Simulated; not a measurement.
# Charge state −1 of V_O in ThGeO4 (I4_1/amd)

Aim: the structure, spin and electronic states of V_O in ThGeO4 (I4_1/amd) with charge −1. The model is a cell of 48 host atoms with 1 O taken out.

Program: an electronic-structure code. Level of theory: plane-wave PAW DFT, PBEsol; relaxation and single points of a defect supercell at fixed charge in a uniform background. Results are calculated unless marked as measured.

## Step 1: Starting point

The cell holds 47 atoms: 8 Th, 8 Ge and 31 O. Cell: a = 9.748 Å, b = 9.748 Å, c = 10.235 Å, α = 58.3°, β = 58.3°, γ = 63.3°. It derives from ThGeO4 (space group I4_1/amd). Nearest the centre at fractional (0.319, 0.502, 0.498): Ge15 at 1.76 Å, Th5 at 2.34 Å, Th2 at 2.48 Å, O19 at 2.64 Å, O40 at 2.74 Å, O33 at 2.99 Å, O46 at 2.99 Å, O21 at 3.11 Å. The cell carries charge −1.

Known beforehand: the electronic dielectric constant, (3.93, 3.93, 4.27), and the static one, (14.55, 14.55, 13.71), from a response run on this crystal (DFPT, PBEsol) at that run's own cell.

The cell's shortest repeat is 9.7 Å.

The run is spin-polarised, with the moment locked to 1 μB.

## Step 2: Relaxing the atoms, PBEsol

Random displacements of about 0.05 Å break the site symmetry at the start, so that the relaxation can reach a distorted minimum if there is one. Forces are taken at the zone centre alone. The cell holds 1 electron more than the neutral one, with a uniform background that keeps it neutral on the whole. The electron count is odd, so at least one spin is unpaired; this run locks the moment at 1 μB.

qm1_M1.relax/input.yaml

```yaml
crystal:
  lattice:
    - [0.0, 7.23753662, 6.53044721]
    - [7.23753662, 0.0, 6.53044721]
    - [7.23753662, 7.23753662, 0.0]
  atoms:
    - { symbol: Th, position: [0.0, 0.0, 0.5] }
    - { symbol: Th, position: [0.25, 0.25, 0.75] }
    - { symbol: Th, position: [0.5, 0.5, 0.0] }
    - { symbol: Th, position: [0.75, 0.75, 0.25] }
    - { symbol: Th, position: [0.125, 0.625, 0.375] }
    - { symbol: Th, position: [0.375, 0.875, 0.625] }
    - { symbol: Th, position: [0.625, 0.125, 0.875] }
    - { symbol: Th, position: [0.875, 0.375, 0.125] }
    - { symbol: Ge, position: [0.125, 0.625, 0.875] }
    - { symbol: Ge, position: [0.375, 0.875, 0.125] }
    - { symbol: Ge, position: [0.625, 0.125, 0.375] }
    - { symbol: Ge, position: [0.875, 0.375, 0.625] }
    - { symbol: Ge, position: [0.0, 0.0, 0.0] }
    - { symbol: Ge, position: [0.25, 0.25, 0.25] }
    - { symbol: Ge, position: [0.5, 0.5, 0.5] }
    - { symbol: Ge, position: [0.75, 0.75, 0.75] }
    - { symbol: O, position: [0.00179468, 0.81917169, 0.18082831] }
    - { symbol: O, position: [0.25179468, 0.06917169, 0.43082831] }
    - { symbol: O, position: [0.50179468, 0.31917169, 0.68082831] }
    - { symbol: O, position: [0.75179468, 0.56917169, 0.93082831] }
    - { symbol: O, position: [0.12679468, 0.44417169, 0.87320532] }
    - { symbol: O, position: [0.37679468, 0.69417169, 0.12320532] }
    - { symbol: O, position: [0.62679468, 0.94417169, 0.37320532] }
    - { symbol: O, position: [0.87679468, 0.19417169, 0.62320532] }
    - { symbol: O, position: [0.19417169, 0.87679468, 0.30582831] }
    - { symbol: O, position: [0.44417169, 0.12679468, 0.55582831] }
    - { symbol: O, position: [0.69417169, 0.37679468, 0.80582831] }
    - { symbol: O, position: [0.94417169, 0.62679468, 0.05582831] }
    - { symbol: O, position: [0.06917169, 0.25179468, 0.24820532] }
    - { symbol: O, position: [0.31917169, 0.50179468, 0.49820532] }
    - { symbol: O, position: [0.56917169, 0.75179468, 0.74820532] }
    - { symbol: O, position: [0.81917169, 0.00179468, 0.99820532] }
    - { symbol: O, position: [0.24820532, 0.43082831, 0.25179468] }
    - { symbol: O, position: [0.49820532, 0.68082831, 0.50179468] }
    - { symbol: O, position: [0.74820532, 0.93082831, 0.75179468] }
    - { symbol: O, position: [0.99820532, 0.18082831, 0.00179468] }
    - { symbol: O, position: [0.12320532, 0.80582831, 0.69417169] }
    - { symbol: O, position: [0.37320532, 0.05582831, 0.94417169] }
    - { symbol: O, position: [0.62320532, 0.30582831, 0.19417169] }
    - { symbol: O, position: [0.87320532, 0.55582831, 0.44417169] }
    - { symbol: O, position: [0.05582831, 0.37320532, 0.62679468] }
    - { symbol: O, position: [0.30582831, 0.62320532, 0.87679468] }
    - { symbol: O, position: [0.55582831, 0.87320532, 0.12679468] }
    - { symbol: O, position: [0.80582831, 0.12320532, 0.37679468] }
    - { symbol: O, position: [0.18082831, 0.99820532, 0.81917169] }
    - { symbol: O, position: [0.43082831, 0.24820532, 0.06917169] }
    - { symbol: O, position: [0.68082831, 0.49820532, 0.31917169] }
    - { symbol: O, position: [0.93082831, 0.74820532, 0.56917169] }
  supercell: [1, 1, 1]
  defects: [{ vacancy: 29 }]
total_charge: -1
basis:
  ecutwfc: 420
  xc_grid: 2
hamiltonian:
  xc: pbesol
kpoints:
  mp_grid: { grid: [1, 1, 1] }
magnetization:
  spin_polarized: true
  initial_magnetization: 1
  spin_locking: { lock_magnetization: hard }
scf:
  occupations: { method: fixed }
  max_iter: 60
output:
  forces: true
  charged_corrections:
    epsilon: [3.93, 3.93, 4.27]
    static_epsilon: [14.55, 14.55, 13.71]
relax:
  f_tol: 0.02
  max_steps: 80
  random_displacement: { amplitude: 0.05, seed: 6469 }
checkpoint:
  write: "../qm1_M1.relax.run"
  compress: false
  write_wavefunctions: true
  write_every: 100000
```

On the command line:

```bash
$ dft run input.yaml --threads 4 --pin off --max-ram 7536MiB --backend cpu --events-out ev --progress --plain --runs-dir out
```

Numbers of over 12 decimals in the logs are rounded to 6 here.

The program printed:

```text
[... repeated set-up lines and file paths are left out, and long positions are rounded to six places ...]
Engine: dft, aarch64-unknown-linux-gnu
Pseudopotentials: kind: paw
Pseudopotential: Th, paw, valence charge 12, recommended cutoff 420 eV (normal), Th.paw
Pseudopotential: Ge, paw, valence charge 14, recommended cutoff 420 eV (normal), Ge.paw
Pseudopotential: O, paw, valence charge 6, recommended cutoff 420 eV (normal), O.paw
Functional definition: PBEsol
  exchange = pbesol_x
  correlation = pbesol_c
Crystal: 47 atoms, lattice volume = 684.155 Å³
Basis set: ecut = 420 eV, 13357 PW (Γ), exchange–correlation on 144×144×144 points (8 copies of the dense FFT grid, shifted against one another)
Bands: 245, of which v1, the nominal top of the filled ones, is band 198 counted from 1 (197 counted from 0)
Symmetry: 1 space group operations
k-points: 1
Non-local potential: Th, projectors of the file, l = 0: 3, l = 1: 2, l = 2: 2, l = 3: 3
Non-local potential: Ge, projectors of the file, l = 0: 2, l = 1: 2, l = 2: 3, l = 3: 1
Non-local potential: O, projectors of the file, l = 0: 2, l = 1: 2, l = 2: 1
PAW form: soft (Blöchl's): semilocal exchange-correlation on the pseudo side does not see the compensation charge
PAW frozen core: Th, regenerated for the run's functional, and the local potential with it (the file was generated under x = pbe(κ = 0.804, μ = 0.219515), c = pbe(β = 0.066725))
PAW frozen core: Ge, regenerated for the run's functional, and the local potential with it (the file was generated under x = pbe(κ = 0.804, μ = 0.219515), c = pbe(β = 0.066725))
PAW frozen core: O, regenerated for the run's functional, and the local potential with it (the file was generated under x = pbe(κ = 0.804, μ = 0.219515), c = pbe(β = 0.066725))
PAW one-centre angular grid: Th, 590 points (default); XC on 64 Gauss nodes
PAW one-centre angular grid: Ge, 590 points (default); XC on 64 Gauss nodes
PAW one-centre angular grid: O, 110 points (default); XC on 64 Gauss nodes
Initial density: superposition of atomic densities (chi_scale 0.1, normalization cell, long waves kept (reshape's long-wave potential 0.12 eV rms))
Starting moments: Σ|m| = 1 μB on 47 of 47 sites
Initial wavefunctions: pseudopotential atomic-orbital guess
Functional: x = pbesol(κ = 0.804, μ = 0.123457), c = pbesol(β = 0.046)
SCF iter   1: F=—  HF=-155912.927743 eV  |F-HF|=—  |Δ(HF+E_count)|=         —  Δρ=3.31e-2 (↑3.31e-2 ↓3.02e-2)  dr2=4.64e1  dr2_m=2.69e-1  M=1.000 μB ∫|m|=1.085 μB  β_m=0.30  ethr=3.10e-3  ⟨swp⟩=3.0  Hψ=1584  notcnv=0  defer=72
preconditioner: auto → Resta (q_TF=auto, 2.490 Å⁻¹)  ε∞=4.5  [insulator: Δε(μ)=0.227 eV  Ē_g=14.747 eV  n_scr=172 (ndim 8)  ℏωp=27.6 eV  f_vac=0.000  ε∞_Penn≈4.5]
spin=Collinear: Resta preconditioning applied to the charge; magnetization (m = ρ↑ − ρ↓) channel mixes plain (no charge-response kernel on spin).
SCF iter   2: F=—  HF=-155906.286329 eV  |F-HF|=—  |Δ(HF+E_count)|=    6.64e0  Δρ=2.16e-2 (↑2.07e-2 ↓2.16e-2)  dr2=1.79e1  dr2_m=2.36e-2  M=1.000 μB ∫|m|=1.034 μB  β_m=0.50  ethr=3.10e-3  ⟨swp⟩=3.0  Hψ=757  notcnv=0  defer=80
SCF iter   3: F=—  HF=-155902.659900 eV  |F-HF|=—  |Δ(HF+E_count)|=    3.63e0  Δρ=1.40e-2 (↑1.40e-2 ↓8.91e-3)  dr2=5.30e0  dr2_m=1.47e-1  M=1.000 μB ∫|m|=1.072 μB  β_m=0.47  ethr=3.10e-3  ⟨swp⟩=3.5  Hψ=962  notcnv=0  defer=83
SCF iter   4: F=—  HF=-155902.225857 eV  |F-HF|=—  |Δ(HF+E_count)|=   4.34e-1  Δρ=4.33e-3 (↑4.33e-3 ↓3.58e-3)  dr2=4.18e-1  dr2_m=1.27e-2  M=1.000 μB ∫|m|=1.073 μB  β_m=0.62  ethr=1.34e-3  ⟨swp⟩=6.5  Hψ=1255  notcnv=0  defer=87
SCF iter   5: F=—  HF=-155902.223788 eV  |F-HF|=—  |Δ(HF+E_count)|=   2.07e-3  Δρ=1.55e-3 (↑1.55e-3 ↓1.42e-3)  dr2=8.30e-2  dr2_m=8.81e-4  M=1.000 μB ∫|m|=1.084 μB  β_m=0.68  ethr=1.06e-4  ⟨swp⟩=3.5  Hψ=697  notcnv=0  defer=91
SCF iter   6: F=—  HF=-155902.237306 eV  |F-HF|=—  |Δ(HF+E_count)|=   1.35e-2  Δρ=8.23e-4 (↑8.23e-4 ↓6.82e-4)  dr2=1.51e-2  dr2_m=2.94e-4  M=1.000 μB ∫|m|=1.092 μB  β_m=0.67  ethr=2.10e-5  ⟨swp⟩=4.0  Hψ=665  notcnv=0  defer=91
SCF iter   7: F=—  HF=-155902.239484 eV  |F-HF|=—  |Δ(HF+E_count)|=   2.18e-3  Δρ=4.36e-4 (↑4.36e-4 ↓3.63e-4)  dr2=3.78e-3  dr2_m=1.19e-4  M=1.000 μB ∫|m|=1.093 μB  β_m=0.77  ethr=3.83e-6  ⟨swp⟩=3.0  Hψ=790  notcnv=0  defer=91
SCF iter   8: F=—  HF=-155902.242464 eV  |F-HF|=—  |Δ(HF+E_count)|=   2.98e-3  Δρ=9.24e-5 (↑9.24e-5 ↓8.80e-5)  dr2=1.96e-4  dr2_m=3.12e-6  M=1.000 μB ∫|m|=1.094 μB  β_m=0.82  ethr=9.56e-7  ⟨swp⟩=2.5  Hψ=748  notcnv=0  defer=91
SCF iter   9: F=—  HF=-155902.242623 eV  |F-HF|=—  |Δ(HF+E_count)|=   1.59e-4  Δρ=6.68e-5 (↑6.68e-5 ↓6.34e-5)  dr2=9.63e-5  dr2_m=2.34e-7  M=1.000 μB ∫|m|=1.094 μB  β_m=0.70  ethr=4.97e-8  ⟨swp⟩=2.5  Hψ=801  notcnv=0  defer=91
SCF iter  10: F=—  HF=-155902.242613 eV  |F-HF|=—  |Δ(HF+E_count)|=   9.26e-6  Δρ=1.56e-5 (↑1.56e-5 ↓1.36e-5)  dr2=6.19e-6  dr2_m=1.14e-7  M=1.000 μB ∫|m|=1.094 μB  β_m=0.84  ethr=2.53e-9  ⟨swp⟩=3.0  Hψ=1687  notcnv=0
SCF iter  11: F=-155902.242617 eV  HF=-155902.242619 eV  |F-HF|=1.59e-6  |Δ(HF+E_count)|=   5.32e-6  Δρ=8.91e-6 (↑8.91e-6 ↓7.91e-6)  dr2=1.75e-6  dr2_m=3.02e-8  M=1.000 μB ∫|m|=1.094 μB  ethr=1.57e-9  ⟨swp⟩=3.5  Hψ=1273  notcnv=0
SCF 1 converged in 11 iterations: F = -155902.242617 eV  dr2 = 1.75e-6
  greatest PAW one-centre occupation: 0.999 electrons in one spin orbital (limit 2), on the Ge atom at site 9 (counted from 0), in its partial waves of l = 2
relax step   1: F+E_penalty+E_count = -155902.24261701 eV  Δ(F+E_penalty+E_count) = +0.000e0 eV  max|allowed force component| = 3.462e0 eV/Å  Δτ_max = 0.0000 Å  (11 SCF iters, dr2 threshold 1.00e-5 eV, accepted)
[... the SCF cycles and remarks between the steps are left out from here to the last step ...]
relax step   2: F+E_penalty+E_count = -155903.79570841 eV  Δ(F+E_penalty+E_count) = -1.553e0 eV  max|allowed force component| = 1.828e0 eV/Å  Δτ_max = 0.1947 Å  (6 SCF iters, dr2 threshold 1.00e-4 eV, accepted)
relax step   3: F+E_penalty+E_count = -155904.18553501 eV  Δ(F+E_penalty+E_count) = -3.898e-1 eV  max|allowed force component| = 5.501e-1 eV/Å  Δτ_max = 0.2000 Å  (6 SCF iters, dr2 threshold 1.00e-4 eV, accepted)
relax step   4: F+E_penalty+E_count = -155904.21445202 eV  Δ(F+E_penalty+E_count) = -2.892e-2 eV  max|allowed force component| = 8.170e-1 eV/Å  Δτ_max = 0.2000 Å  (7 SCF iters, dr2 threshold 2.74e-5 eV, accepted)
relax step   5: F+E_penalty+E_count = -155904.38910958 eV  Δ(F+E_penalty+E_count) = -1.747e-1 eV  max|allowed force component| = 8.452e-2 eV/Å  Δτ_max = 0.0688 Å  (6 SCF iters, dr2 threshold 6.05e-5 eV, accepted)
relax step   6: F+E_penalty+E_count = -155904.39243829 eV  Δ(F+E_penalty+E_count) = -3.329e-3 eV  max|allowed force component| = 2.372e-2 eV/Å  Δτ_max = 0.0136 Å  (6 SCF iters, dr2 threshold 4.46e-7 eV, accepted)
SCF iter   1: F=—  HF=-155904.391615 eV  |F-HF|=—  |Δ(HF+E_count)|=         —  Δρ=1.34e-4 (↑1.28e-4 ↓1.34e-4)  dr2=1.74e-4  dr2_m=4.14e-7  M=1.000 μB ∫|m|=1.096 μB  β_m=0.30  ethr=4.84e-7  ⟨swp⟩=4.0  Hψ=987  notcnv=0  defer=91
SCF iter   2: F=—  HF=-155904.391608 eV  |F-HF|=—  |Δ(HF+E_count)|=   7.03e-6  Δρ=9.29e-5 (↑8.85e-5 ↓9.29e-5)  dr2=8.31e-5  dr2_m=2.22e-7  M=1.000 μB ∫|m|=1.096 μB  β_m=0.61  ethr=4.41e-8  ⟨swp⟩=1.5  Hψ=529  notcnv=0  defer=91
SCF iter   3: F=—  HF=-155904.392624 eV  |F-HF|=—  |Δ(HF+E_count)|=   1.02e-3  Δρ=2.00e-5 (↑1.97e-5 ↓2.00e-5)  dr2=8.67e-6  dr2_m=5.17e-9  M=1.000 μB ∫|m|=1.096 μB  β_m=0.57  ethr=2.10e-8  ⟨swp⟩=2.0  Hψ=775  notcnv=0  defer=84
SCF iter   4: F=—  HF=-155904.392623 eV  |F-HF|=—  |Δ(HF+E_count)|=   1.09e-6  Δρ=5.26e-6 (↑5.19e-6 ↓5.26e-6)  dr2=7.61e-7  dr2_m=6.57e-10  M=1.000 μB ∫|m|=1.096 μB  β_m=0.71  ethr=2.20e-9  ⟨swp⟩=2.0  Hψ=671  notcnv=0  defer=84
SCF iter   5: F=-155904.392623 eV  HF=-155904.392623 eV  |F-HF|=6.64e-9  |Δ(HF+E_count)|=   1.06e-7  Δρ=1.75e-6 (↑1.74e-6 ↓1.75e-6)  dr2=7.66e-8  dr2_m=6.39e-11  M=1.000 μB ∫|m|=1.096 μB  ethr=2.53e-11  ⟨swp⟩=2.5  Hψ=1761  notcnv=0
SCF 7 converged in 5 iterations: F = -155904.392623 eV  dr2 = 7.66e-8
relax step   7: F+E_penalty+E_count = -155904.39262272 eV  Δ(F+E_penalty+E_count) = -1.844e-4 eV  max|allowed force component| = 6.717e-3 eV/Å  Δτ_max = 0.0031 Å  (5 SCF iters, accepted)
NSCF: frozen V_eff on 1 k-points
the band table was solved once a step of the walk had ended and its energy, with any forces and stress, was formed, with the checks that follow a solve (2290 applications of the Hamiltonian). They found nothing against the state; [...]
SCF converged after 5 iterations
Magnetization: 1.0000 μB (198.0000 up, 197.0000 down)
Absolute magnetization: 1.0705 μB (∫|ρ↑−ρ↓|, with the PAW one-centre terms)
Spin contamination: 0.0002 ħ² per cell (⟨S²⟩ above its minimum at these occupations)
Per-site moments (μB) at R_I (Å): [(0.012902, 0.965716), (0.00939698, 0.939278), (0.012897, 0.965667), [... 44 left out ...]
Free energy (F): -155904.392623 eV
Harris-Foulkes:  -155904.392623 eV  (|F-HF|=6.64e-9)
Internal energy: -155904.392623 eV  (E = F + TS)
E sigma→0 (E₀):  -155904.392623 eV
Fermi energy:    11.488741 (↑ 11.488741, ↓ 8.489392) eV
--- Per-component energies (eV) ---
  E_band       = -1567.042278
  E_kinetic    = 8159.410646
  E_local      = -36306.943584  (includes V_loc(G=0)·N_el)
  E_nonlocal   = 6179.169736
  E_hartree    = 14657.689392
  E_xc         = -5964.339996
  E_vxc        = -4861.336836  (∫ρ·V_xc dr)
  E_paw        = -115581.971914  (= ΣΔE_a)
  E_vpaw       = -4052.801030  (= ΣTr[D̂ρ^β])
  E_aug_tail   = 0.076289  (compensation charges beyond the density's cutoff)
  E_ewald      = -27057.019235
  E_core_change = 9.536044  (= ΣΔE_core)
  E_smearing   = -0.000000  (= −TS)
  E_closure    = 0.000000  (closes the sum)
  E_deformation_potential = -17.102014  (in the stress; not in F)
  Σ components = -155904.392623   (vs F -155904.392623, Δ=0.00e0)
--- Forces (eV/Å), atoms counted from 1 ---
  atom   1  Th     0.00129014    -0.00138768     0.00018820
  atom   2  Th    -0.00027292    -0.00137099    -0.00518000
  [... 2 atoms left out ...]
  atom   5  Th    -0.00082340    -0.00066544    -0.00175365
  [... 9 atoms left out ...]
  atom  15  Ge     0.00174146     0.00575063    -0.00671910
  [... 3 atoms left out ...]
  atom  19  O      0.00179022    -0.00598135     0.00511010
  [... 1 atom left out ...]
  atom  21  O     -0.00056101    -0.00006903     0.00200632
  atom  22  O      0.00016150    -0.00017343    -0.00057295
  [... 2 atoms left out ...]
  atom  25  O     -0.00179087     0.00065286    -0.00081243
  [... 7 atoms left out ...]
  atom  33  O      0.00275481    -0.00000855     0.00240710
  [... 6 atoms left out ...]
  atom  40  O      0.00007176     0.00043971     0.00248355
  [... 5 atoms left out ...]
  atom  46  O     -0.00149552     0.00051580     0.00146454
  [... 1 atom left out ...]
  max |Σ_I F_I| component: 8.56e-5 eV/Å
--- Charged-cell corrections in eV (Makov–Payne, q = -1.000 e, ε = [14.550, 14.550, 13.710]) ---
  F (periodic)     = -155904.392623  (uncorrected; the corrections below are reported, never added to it)
  E_corr1          = +0.165438  (monopole, q²α_M/2ε̄L, of the cell on which ε is isotropic)
  F Makov-Payne    = -155904.227185  (F + E_corr1; no measured alignment; for a localised charge, not one spread in a band: unchecked)
  no potential alignment in this run, which stands beside a crystal: run the host's input off dft write-host-input, and read the two finished runs by dft place-levels (neither reads a slab, a wire or a sheet, whose cell leaves a vacuum)
--- Band table (eV) ---
  k-point 0 ↑: bands = ["-28.9744", "-28.7979", "-28.7774", "-28.7701", [... 237 left out ...] "13.7151", "13.7590", "13.7643", "13.7712"]
  k-point 0 ↓: bands = ["-28.9621", "-28.7884", "-28.7664", "-28.7590", [... 237 left out ...] "13.7345", "13.7693", "13.7773", "13.7914"]
--- Relaxed structure (7 steps of the walk, 7 accepted, 0 SCFs on fresh bases) ---
  F+E_penalty+E_count = -155904.39262272 eV   max|allowed force component| = 6.717e-3 eV/Å
  atoms:
    - { symbol: Th, position: [0.000775, 0.001721, 0.499505] }
    - { symbol: Th, position: [0.253885, 0.242315, 0.757389] }
    [... 2 atoms left out ...]
    - { symbol: Th, position: [0.121006, 0.632299, 0.367425] }
    [... 9 atoms left out ...]
    - { symbol: Ge, position: [0.470279, 0.510986, 0.488654] }
    [... 3 atoms left out ...]
    - { symbol: O, position: [0.498058, 0.321971, 0.677631] }
    [... 1 atom left out ...]
    - { symbol: O, position: [0.125793, 0.446660, 0.867883] }
    - { symbol: O, position: [0.377821, 0.690625, 0.127888] }
    [... 2 atoms left out ...]
    - { symbol: O, position: [0.196599, 0.871875, 0.309074] }
    [... 7 atoms left out ...]
    - { symbol: O, position: [0.497692, 0.679900, 0.501522] }
    [... 6 atoms left out ...]
    - { symbol: O, position: [0.070567, 0.381996, 0.617714] }
    [... 5 atoms left out ...]
    - { symbol: O, position: [0.679461, 0.498186, 0.319753] }
    [... 1 atom left out ...]
```

It took 58 s on 4 threads of Arm Neoverse V1, shared host; peak memory 1.4 GiB.

Step by step:

```csv
step,energy less that of the first step (eV),largest force component (eV/Å)
1,0.0000,3.4618
2,-1.5531,1.8280
3,-1.9429,0.5501
4,-1.9718,0.8170
5,-2.1465,0.0845
6,-2.1498,0.0237
7,-2.1500,0.0067
```

The atoms that moved most (Å, from the sites as typed, ahead of the random displacement, the mean shift of all atoms taken out):

```csv
atom,dx,dy,dz,length
Ge15,0.000,-0.294,-0.130,0.321
O40,0.000,0.044,0.146,0.153
Ge12,0.000,0.074,0.055,0.093
Th2,0.000,0.085,-0.032,0.091
Th5,0.000,-0.080,0.014,0.082
Th4,0.000,-0.002,-0.082,0.082
Th7,0.000,-0.052,0.047,0.070
O24,0.004,0.055,0.030,0.063
```

The largest force component ends at 0.0067 eV/Å, within the tolerance of 0.02 eV/Å. The energy fell by 2.15 eV, counted from the randomly displaced start.

Neighbours of the ideal centre at the end:

```csv
atom,distance (Å)
Ge15,1.465
Th5,2.421
Th2,2.543
O40,2.581
O19,2.593
O33,2.980
O46,2.982
O25,3.069
O22,3.070
O21,3.073
O26,3.076
```

[end of part 1 of 2]

[Logs are printed without paths, hosts, clocks, repeated set-up lines and the standing remarks that a program may print on its own settings, such as how far it seeks lower states.]

[Hosts, paths, dates, database ids (printed as entryN), source tags and the programs' standing remarks are cut or masked in the printed files.]

[A defect's name tells the site on which it was built; relaxed atoms can leave that site.]

[For some hosts the program warned that the k-mesh of the response run may be too coarse for force constants and the static dielectric constant; such warnings are not shown here.]
